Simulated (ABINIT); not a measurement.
# A GW chain in ABINIT: Ca2Sn (Fm-3m), part 2 of 2

Wanted: ground state, empty states, screening and self-energy for Ca2Sn (Fm-3m).

ABINIT 10.8.3; PBEsol and many-body steps on it, plane waves. Known limits of the many-body steps: not at the basis limit; exchange with frozen shells missing; mesh may overstate the screening; no spin-orbit coupling; coarse k mesh.

So far. Step 2 (Ground state): The gap is indirect, with the least direct gap 0.06 eV higher. Step 3 (Empty states on the mesh, 2×2×2 mesh, 96 bands): On this mesh the gap is 0.631 eV.

## 4. Screening, 2×2×2 mesh, 88 bands, screening to 106.1 eV

The RPA dielectric matrix is built and inverted for each q.

This step: RPA screening on PBEsol, plane waves, norm-conserving pseudopotentials.

Input file run.abi:

```
acell 3*1.0 Angstrom
rprim 
  0.000000000000 3.780530860000 3.780530860000
  3.780530860000 0.000000000000 3.780530860000
  3.780530860000 3.780530860000 0.000000000000
ntypat 2
znucl 20 50
natom 3
typat 1 1 2
xred 
  0.750000000000 0.750000000000 0.750000000000
  0.250000000000 0.250000000000 0.250000000000
  0.000000000000 0.000000000000 0.000000000000
pp_dirpath "pseudos"
pseudos "Ca.upf, Sn.upf"
ecut 32
ngkpt 2 2 2
nshiftk 1
shiftk 0 0 0
kptopt 1
chksymbreak 0
istwfk *1
occopt 1
irdwfk 1
optdriver 3
nband 88
ecuteps 3.9
inclvkb 2
awtr 1
symchi 1
indata_prefix "in"
outdata_prefix "out"
tmpdata_prefix "tmp"
```

Command:

```sh
OMP_NUM_THREADS=1 mpirun -n 4 abinit run.abi > log
```

Numbers of over 12 decimals in the logs are rounded to 6 here.

Output:

```text
.Version 10.8.3 of ABINIT. v10.8.2 released Aug 2026.

 Symmetries : space group Fm -3 m (#225); Bravais cF (face-center cubic)
[... echo of the input left out ...]
== DATASET  1 ==================================================================
-   mpi_nproc: 4, omp_nthreads: 1 (-1 if OMP is not activated)

--- !DatasetInfo
iteration_state: {dtset: 1, }
dimensions: {natom: 3, nkpt: 3, mband: 88, nsppol: 1, nspinor: 1, nspden: 1, mpw: 6346, }
cutoff_energies: {ecut:  32.0, pawecutdg:  -1.0, }
electrons: {nelect:   3.40000000E+01, charge:   0.00000000E+00, occopt:   1.00000000E+00, tsmear:   1.00000000E-02, }

 SCREENING: Calculation of the susceptibility and dielectric matrices

 Based on a program developped by R.W. Godby, V. Olevano, G. Onida, and L. Reining.
 Incorporated in ABINIT by V. Olevano, G.-M. Rignanese, and M. Torrent.
.Using double precision arithmetic ; gwpc =  8

[... cell and pseudopotentials left out ...]
--------------------------------------------------------------------------------

 ==== K-mesh for the wavefunctions ====
 Number of points in the irreducible wedge :     3
[... list of points left out ...]
 Together with 48 symmetry operations and time-reversal symmetry
 yields     8 points in the full Brillouin Zone.

 ==== Q-mesh for the screening function ====
 Number of points in the irreducible wedge :     3
[... list of points left out ...]
 Together with 48 symmetry operations and time-reversal symmetry
 yields     8 points in the full Brillouin Zone.

 setmesh: FFT mesh size selected  =    36x   36x   36
          total number of points  =        46656

 vcoul_init : cutoff-mode = AUXILIARY_FUNCTION
 q-points for optical limit:   1
     1)      0.000010    0.000020    0.000030

- screening: taking advantage of time-reversal symmetry
- Maximum band index for partially occupied states nbvw = 17
- Remaining bands to be divided among processors   nbcw = 71
- Number of bands treated by each node ~17

 Number of electrons calculated from density =   34.0000; Expected =   34.0000
 average of density, n =  0.046622
 r_s =    1.7236
 omega_plasma =   20.8282 [eV]

 calculating chi0 at frequencies [eV] :
  1    0.000000E+00    0.000000E+00
  2    0.000000E+00    2.082824E+01

--------------------------------------------------------------------------------
  q-point number  1        q = ( 0.000000, 0.000000, 0.000000) [r.l.u.]
--------------------------------------------------------------------------------
[... chi0 elements left out ...]
 For q-point:  0.000010 0.000020 0.000030
  dielectric constant =  46.8096
  dielectric constant without local fields =  60.3940

  Average fulfillment of the sum rule on Im[epsilon] for q-point    1 :     53.39  [%]
[... wings left out ...]
  q-point number  2        q = ( 0.500000, 0.000000, 0.000000) [r.l.u.]
--------------------------------------------------------------------------------
[... chi0 elements left out ...]
  Average fulfillment of the sum rule on Im[epsilon] for q-point    2 :     59.91  [%]

 [... 1 further q-points ...]
```

Run time: 6.9 s. Hardware: 4 MPI ranks of Arm Neoverse V2, shared host; peak memory 0.79 GiB.

This step gave:

| Quantity | Value |
| --- | --- |
| ε∞ with local fields, on this mesh, along the program's q direction | 46.81 |
| the same without local fields | 60.39 |
| plasma frequency | 20.83 eV |
| plane waves in the screening matrix | 283 |

Local fields lower ε∞ by 22 %. On a Γ-centred mesh this coarse the value itself is usually too large, while a short band sum pulls it down.

## 5. Self-energy, 2×2×2 mesh, 88 bands, screening to 106.1 eV

The self-energy is evaluated for the states that the input lists, and the levels follow from it, in one-shot runs by the linearised quasiparticle equation.

This step: G0W0 on PBEsol, plane waves, norm-conserving pseudopotentials.

run.abi, as its differences from that of step 4:

```diff
@@ -24,8 +24,19 @@
 irdwfk 1
-optdriver 3
+optdriver 4
 nband 88
+gwcalctyp 0
+ecutsigx 32
+symsigma 1
+nkptgw 3
+kptgw 
+  0.5000000000 0.0000000000 0.0000000000
+  0.5000000000 0.5000000000 0.0000000000
+  0.0000000000 0.0000000000 0.0000000000
+bdgw 
+  16 19
+  16 19
+  15 20
 ecuteps 3.9
-inclvkb 2
-awtr 1
-symchi 1
+irdscr 1
+ppmodel 1
 indata_prefix "in"
```

Output:

```text
.Version 10.8.3 of ABINIT. v10.8.2 released Aug 2026.

 Symmetries : space group Fm -3 m (#225); Bravais cF (face-center cubic)
[... echo of the input left out ...]
== DATASET  1 ==================================================================
-   mpi_nproc: 4, omp_nthreads: 1 (-1 if OMP is not activated)

--- !DatasetInfo
iteration_state: {dtset: 1, }
dimensions: {natom: 3, nkpt: 3, mband: 88, nsppol: 1, nspinor: 1, nspden: 1, mpw: 6346, }
cutoff_energies: {ecut:  32.0, pawecutdg:  -1.0, }
electrons: {nelect:   3.40000000E+01, charge:   0.00000000E+00, occopt:   1.00000000E+00, tsmear:   1.00000000E-02, }

 SIGMA: Calculation of the GW corrections

 Based on a program developped by R.W. Godby, V. Olevano, G. Onida, and L. Reining.
 Incorporated in ABINIT by V. Olevano, G.-M. Rignanese, and M. Torrent.
.Using double precision arithmetic ; gwpc =  8

[... cell and pseudopotentials left out ...]
--------------------------------------------------------------------------------

 ==== K-mesh for the wavefunctions ====
 Number of points in the irreducible wedge :     3
[... list of points left out ...]
 Together with 48 symmetry operations and time-reversal symmetry
 yields     8 points in the full Brillouin Zone.

 ==== Q-mesh for screening function ====
 Number of points in the irreducible wedge :     3
[... list of points left out ...]
 Together with 48 symmetry operations and time-reversal symmetry
 yields     8 points in the full Brillouin Zone.

 vcoul_init : cutoff-mode = AUXILIARY_FUNCTION
 q-points for optical limit:   1
     1)      0.000010    0.000020    0.000030
 setmesh: FFT mesh size selected  =    54x   54x   54
          total number of points  =       157464

 Number of electrons calculated from density =   34.0000; Expected =   34.0000
 average of density, n =  0.046622
 r_s =    1.7236
 omega_plasma =   20.8282 [eV]

 === KS Band Gaps ===
  >>>> For spin  1
   Minimum direct gap =   0.6951 [eV], located at k-point      :   0.5000  0.5000  0.0000
   Fundamental gap    =   0.6314 [eV], Top of valence bands at :   0.5000  0.0000  0.0000
                                       Bottom of conduction at :   0.5000  0.5000  0.0000
 SIGMA fundamental parameters:
 PLASMON POLE MODEL  1
 number of plane-waves for SigmaX                 6231
 number of plane-waves for SigmaC and W            283
 number of plane-waves for wavefunctions          6231
 number of bands                                    88
 number of independent spin polarizations            1
 number of spinorial components                      1
 number of k-points in IBZ                           3
 number of q-points in IBZ                           3
 number of symmetry operations                      48
 number of k-points in BZ                            8
 number of q-points in BZ                            8
 number of frequencies for dSigma/dE                 9
 frequency step for dSigma/dE [eV]                0.25
 number of omega for Sigma on real axis              0
 max omega for Sigma on real axis  [eV]           0.00
 zcut for avoiding poles [eV]                     0.10

 EPSILON^-1 parameters (SCR file):
 dimension of the eps^-1 matrix on file            283
 dimension of the eps^-1 matrix used               283
 number of plane-waves for wavefunctions          6231
 number of bands                                    88
 number of q-points in IBZ                           3
 number of frequencies                               2
 number of real frequencies                          1
 number of imag frequencies                          1

 matrix elements of self-energy operator (all in [eV])

 Perturbative Calculation

--- !SelfEnergy_ee
iteration_state: {dtset: 1, }
kpoint     : [   0.500,    0.000,    0.000, ]
spin       : 1
KS_gap     :    2.299
QP_gap     :    3.305
Delta_QP_KS:    1.005
data: !SigmaeeData |
     Band     E0 <VxcDFT>   SigX SigC(E0)      Z dSigC/dE  Sig(E)    E-E0       E
       16   3.441 -10.359 -11.638   1.171   0.772  -0.295 -10.442  -0.083   3.358
       17   3.441 -10.359 -11.638   1.171   0.772  -0.295 -10.442  -0.083   3.358
       18   5.741 -10.260  -4.940  -4.103   0.758  -0.320  -9.337   0.922   6.663
       19   5.741 -10.260  -4.940  -4.103   0.758  -0.320  -9.337   0.922   6.663

--- !SelfEnergy_ee
iteration_state: {dtset: 1, }
kpoint     : [   0.500,    0.500,    0.000, ]
spin       : 1
KS_gap     :    0.695
QP_gap     :    1.423
Delta_QP_KS:    0.728
data: !SigmaeeData |
     Band     E0 <VxcDFT>   SigX SigC(E0)      Z dSigC/dE  Sig(E)    E-E0       E
       16   3.378  -9.815 -11.513   1.313   0.774  -0.292 -10.113  -0.298   3.080
       17   3.378  -9.815 -11.513   1.313   0.774  -0.292 -10.113  -0.298   3.080
       18   4.073  -7.706  -3.683  -3.473   0.781  -0.280  -7.276   0.430   4.503
       19   4.956  -9.990  -4.968  -3.921   0.768  -0.302  -9.144   0.846   5.802

--- !SelfEnergy_ee
iteration_state: {dtset: 1, }
kpoint     : [   0.000,    0.000,    0.000, ]
spin       : 1
KS_gap     :    1.830
QP_gap     :    2.155
Delta_QP_KS:    0.325
data: !SigmaeeData |
     Band     E0 <VxcDFT>   SigX SigC(E0)      Z dSigC/dE  Sig(E)    E-E0       E
       15   3.235 -10.307 -11.359   1.070   0.771  -0.296 -10.293   0.014   3.249
       16   3.235 -10.307 -11.359   1.070   0.771  -0.296 -10.293   0.014   3.249
       17   3.235 -10.307 -11.359   1.070   0.771  -0.296 -10.293   0.014   3.249
       18   5.065  -8.503  -4.506  -3.566   0.783  -0.277  -8.165   0.338   5.403
       19   5.329 -11.390  -5.593  -4.193   0.759  -0.317 -10.172   1.218   6.547
       20   5.329 -11.390  -5.593  -4.193   0.759  -0.317 -10.172   1.218   6.547

 New Fermi energy :        1.444440E-01 Ha ,    3.930522E+00 eV

 === QP Band Gaps ===
  >>>> For spin  1
   Minimum direct gap =   1.4230 [eV], located at k-point      :   0.5000  0.5000  0.0000
   Fundamental gap    =   1.1444 [eV], Top of valence bands at :   0.5000  0.0000  0.0000
                                       Bottom of conduction at :   0.5000  0.5000  0.0000

== END DATASET(S) ==============================================================
================================================================================

 -outvars: echo values of variables after computation  --------
           etotal      0.0000000000E+00
            nband          88
             nkpt           3
          spgroup         225
 [... the other variables as echoed above ...]

 Calculation completed.
```

Elapsed: 6.8 s, on 4 MPI ranks; peak memory 0.84 GiB.

Numbers from this step:

```yaml
g0w0_gap_on_the_points_computed: 1.145 eV
starting_gap_on_the_mesh: 0.6313 eV
k_of_the_valence_top: 0.5, 0, 0
k_of_the_conduction_bottom: 0.5, 0.5, 0
z_at_the_valence_top: 0.772
z_at_the_conduction_bottom: 0.781
least_direct_g0w0_gap_on_the_computed_points: 1.423 eV
```

The gap on the mesh goes from 0.63 eV to 1.15 eV, a correction of +0.51 eV.

Limits: finite bands, cutoff and mesh; exchange with frozen shells missing; no spin-orbit coupling; coarse k mesh. v1 is the top filled band, c1 the lowest empty one. Levels before and after the correction, in eV, zero at the valence-band top of each column:

|  | conduction bottom | valence top |
| --- | --- | --- |
| Kohn-Sham | 0.63 | 0.00 |
| G0W0 | 1.15 | 0.00 |

|  | level | energy (eV) |
| --- | --- | --- |
| Kohn-Sham | (0.5 0 0) v2-v1 | 0.000 |
| Kohn-Sham | (0.5 0 0) c1-c2 | 2.299 |
| Kohn-Sham | (0.5 0.5 0) v2-v1 | -0.064 |
| Kohn-Sham | (0.5 0.5 0) c1 | 0.631 |
| Kohn-Sham | (0.5 0.5 0) c2 | 1.515 |
| G0W0 | (0.5 0 0) v2-v1 | 0.000 |
| G0W0 | (0.5 0 0) c1-c2 | 3.305 |
| G0W0 | (0.5 0.5 0) v2-v1 | -0.278 |
| G0W0 | (0.5 0.5 0) c1 | 1.145 |
| G0W0 | (0.5 0.5 0) c2 | 2.444 |

## 6. Where the time went

Times are wall times on 4 MPI ranks of Arm Neoverse V2, shared host, good to a factor of about two.

| step | time | share | memory (GiB) |
| --- | --- | --- | --- |
| ground state | 29 s | 48 % | 0.41 |
| empty states on the mesh | 18 s | 29 % | 0.33 |
| screening | 6.9 s | 11 % | 0.79 |
| self-energy | 6.8 s | 11 % | 0.84 |

## 7. Summary of results

- PBEsol gap: 0.63 eV, indirect
- G0W0 gap on the mesh: 1.15 eV
- GW settings: 2×2×2 mesh, 88 bands, screening to 106.1 eV, Godby-Needs plasmon pole
- known limits: not at the basis limit; exchange with frozen shells missing; mesh may overstate the screening; no spin-orbit coupling; coarse k mesh

G0W0 moves the gap on the mesh from 0.63 eV to 1.15 eV (+0.51 eV), with Z of 0.77 and 0.78 at the edges. Local fields lower the RPA ε∞ on this mesh from 60.39 to 46.81; a Γ-centred mesh this coarse tends to raise both, most where the direct gap is narrow, while a short band sum lowers them. The dearest step here is «ground state». Bands and cutoff are finite, so the gap is not at the basis limit. The miss can reach some tenths of an eV and take either sign; the mesh is an error of its own. The 2×2×2 mesh is coarse for this cell, which bears on the long-range parts of exchange and screening. The norm-conserving file of at least one element keeps a d shell over frozen s and p shells of the same row. Exchange with those shells is missing from the self-energy, an error of 0.3 to 0.9 eV in cases checked, whose sign depends on which edge lies on those atoms. The RPA ε∞ on this mesh reaches over 25; with a narrow direct gap a coarse mesh can overstate it, and the correction is then too small. The many-body steps are scalar-relativistic: spin-orbit coupling is not in them.

[Paths, hosts, dates, memory and timing lines, banners, echoed tables and standing remarks are left out of the program output.]

[Logs are printed without paths, hosts, clocks, repeated set-up lines and the standing remarks that a program may print on its own settings, such as how far it seeks lower states.]

[Runs of the session that timed out or met a known fault of the program may be left out.]

[Hosts, paths, dates, database ids (printed as entryN), source tags and the programs' standing remarks are cut or masked in the printed files.]

[G0W0 gaps are taken among the corrected bands and points alone; a level outside them can change the order at an edge.]

[Where the unnamed code stands beside ABINIT at settings called matched, ABINIT's density can come from a denser mesh and the files from another edition; pairs whose starting gaps differed by over 0.03 eV were left out, so agreement reads better than it is.]
